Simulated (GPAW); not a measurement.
## Optical response of BeSe

Aim: the dielectric function of BeSe, and the optical constants that follow from it. The cell comes from an older database entry, whose edges can differ from later determinations, mostly by under a per cent.

Main program and level: GPAW 26.7.0; DFT, PBE, plane-wave PAW (GPAW data sets), scalar-relativistic, RPA, optical limit.

The database entry behind the starting cell differs from later determinations by our own check (about 1.3 % short), so it need not match the best structure at ambient conditions.

### Step 1. Set-up

Symmetry: F-43m, No. 216, cubic system. Conventional cell: a = 5.070 Å, b = 5.070 Å, c = 5.070 Å, α = 90.00°, β = 90.00°, γ = 90.00°. Se has 4 Be at 2.20 Å nearest. Nearest to Be lie 4 Se at 2.20 Å. Farther neighbours and most contacts between anions are not listed.

As a file:

```xyz
2
Lattice="0.0000 2.5350 2.5350 2.5350 0.0000 2.5350 2.5350 2.5350 0.0000" Properties=species:S:1:pos:R:3 pbc="T T T"
Se    3.8025    3.8025    3.8025
Be    0.0000    0.0000    0.0000
```

### Step 2. Dielectric function, RPA

Local fields let the induced charge screen the field inside the cell, which as a rule lowers ε, most along directions where the density is uneven.

df.py reads:

```python
from gpaw.response.df import DielectricFunction

df = DielectricFunction('full.gpw', frequencies={'type': 'nonlinear', 'domega0': 0.03, 'omega2': 8},
                        ecut=50,
                        eta=0.15,
                        nbands=22,
                        txt='df.txt')
for direction in ['x']:
    df.get_dielectric_function(xc='RPA', direction=direction, filename=f'df_{direction}.csv')
```

The run is started by

```sh
OMP_NUM_THREADS=1 python df.py
```

Before running: what should come out for the electronic dielectric constant ε∞, mean over x, y and z (RPA); and main peak of Im epsilon, first axis?

At this level (PBE, RPA) BeSe has ε∞ = 5.66 and n = 2.39 at 1550 nm, and Im ε peaks at 6.3 eV. Local fields change the static value along x from 6.44 to 5.66 (-12 %). Distinct maxima of Im ε, read by a parabola through the highest points, lie at 6.30 eV (17), 7.06 eV (13) and 11.02 eV (2.6).

| Quantity | Value |
| --- | --- |
| electronic dielectric constant ε∞, mean over x, y and z (by symmetry where fewer were run) (RPA) | 5.66 |
| main peak of Im epsilon, first axis | 6.30 eV |

Excitons and phonon-assisted transitions are missing; PBE gaps are as a rule too small, which pulls the onset down and ε∞ up. The sum runs over mesh points, so small or evenly spaced maxima can still be ripples of the mesh.

Measured cost of this study's runs, whether or not they are used above (GPAW, PBE, BeSe, 2 atoms, cutoff 500 eV), all on 1 thread of Arm Neoverse V2, shared host:

| run | k-mesh | local-field cutoff | wall time |
| --- | --- | --- | --- |
| SCF | 8×8×8 | – | 3.4 s |
| states at fixed density | 12×12×12 | – | 19 s |
| dielectric function | 12×12×12 | 50 eV | 3.1 s |

Each time is that of one step. Some steps read the files of earlier runs, which need not all be listed here.

[Machine, clock and banner lines and Python warnings are left out of the logs.]

[Logs are printed without paths, hosts, clocks, repeated set-up lines and the standing remarks that a program may print on its own settings, such as how far it seeks lower states.]

[Hosts, paths, dates, database ids (printed as entryN), source tags and the programs' standing remarks are cut or masked in the printed files.]
